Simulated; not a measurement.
# NaCl (Fm-3m): vibrational entropy S against temperature, fitted and tested on a withheld row

The database entry behind the starting cell differs from later determinations by our own check (an axis about 0.4 % short against later determinations), so it need not match the best structure at ambient conditions.

System: NaCl (Fm-3m), 1 Na and 1 Cl in the cell. Cell as run: a = 3.961, b = 3.961, c = 3.961 Å, angles 60.0, 60.0, 60.0°, 2 atoms. From the study “Lattice dynamics of NaCl (Fm-3m)”.

Method: DFT PBEsol, scalar-relativistic, plane waves, PAW; PAW set soft_1. Settings shared by all rows: cutoff 420 eV, 8×8×8 k-mesh, 4×4×4 q-mesh, fixed occupations, PAW set soft 1. Without the field, the optical modes at Γ form one degenerate level at 166 cm⁻¹. With the macroscopic field of the longitudinal modes the top of the zone-centre spectrum lies at 255 cm⁻¹, against 166 cm⁻¹ without it. These are harmonic frequencies at zero temperature: anharmonic shifts, linewidths and thermal expansion are left out.

Harmonic thermodynamic functions per atom, from the density of states. Interpolated from a 4×4×4 q mesh.

Computed values, one withheld:

```tsv
temperature (K)	vibrational entropy S (J/mol-atom/K)
0	0.00
50	3.46
100	12.53
200	26.82
300	36.31
400	43.26
500	48.72
600	53.21
700	?
800	60.33
900	63.25
1000	65.86
```

Fit the rows given and predict the vibrational entropy S at temperature = 700 K.

**Law.** At high temperature the harmonic entropy is S = 3R [ln(T/θ₀) + 1] + b/T², with kθ₀ the geometric mean of ħω, so S − 3R ln T is a straight line in 1/T² (3R = 24.943 J/(mol K), T in K). Only rows from 300 K up are used. In symbols, S − 3R ln T = c0 + c1 (10⁴/T²), with vibrational entropy S in J/mol-atom/K.

**Fit.** Least squares on 7 rows: the means are 0.0399084 for 10⁴/T² and -106.296 for S − 3R ln T; the sums about the means are Sxx = 0.00797109 and Sxy = 0.0375631. So c1 = Sxy/Sxx = 4.7124 and c0 = -106.296 − c1 × 0.0399084 = -106.484.

```tsv
temperature (K)	10⁴/T²	S − 3R ln T	computed	fit	computed − fit
300	0.11111	-105.9617	36.31	36.311	-0.001
400	0.0625	-106.1875	43.26	43.258	0.002
500	0.04	-106.2935	48.72	48.718	0.002
600	0.027778	-106.3512	53.21	53.208	0.002
800	0.015625	-106.4069	60.33	60.327	0.003
900	0.012346	-106.4249	63.25	63.249	0.001
1000	0.01	-106.4429	65.86	65.866	-0.006
```

The intercept is 3R (1 − ln θ₀), so θ₀ = exp(1 − c0/3R) = 194 K, or 135 cm⁻¹.

**Prediction.** At temperature = 700 K, 10⁴/T² = 0.020408, the fit gives S − 3R ln T = -106.3878, so the law predicts 57.018 J/mol-atom/K. The computed value is 57.02 J/mol-atom/K, within one unit of its last digit of the prediction. The row lies between fitted rows, so this is an interpolation.

The run (DFPT phonons, PBEsol, NaCl, 2 atoms, k-mesh 8×8×8, cutoff 420 eV, q-mesh 4×4×4) took 47 s on 4 threads of Arm Neoverse V2, shared host.

[Logs are printed without paths, hosts, clocks, repeated set-up lines and the standing remarks that a program may print on its own settings, such as how far it seeks lower states.]

[Hosts, paths, dates, database ids (printed as entryN), source tags and the programs' standing remarks are cut or masked in the printed files.]
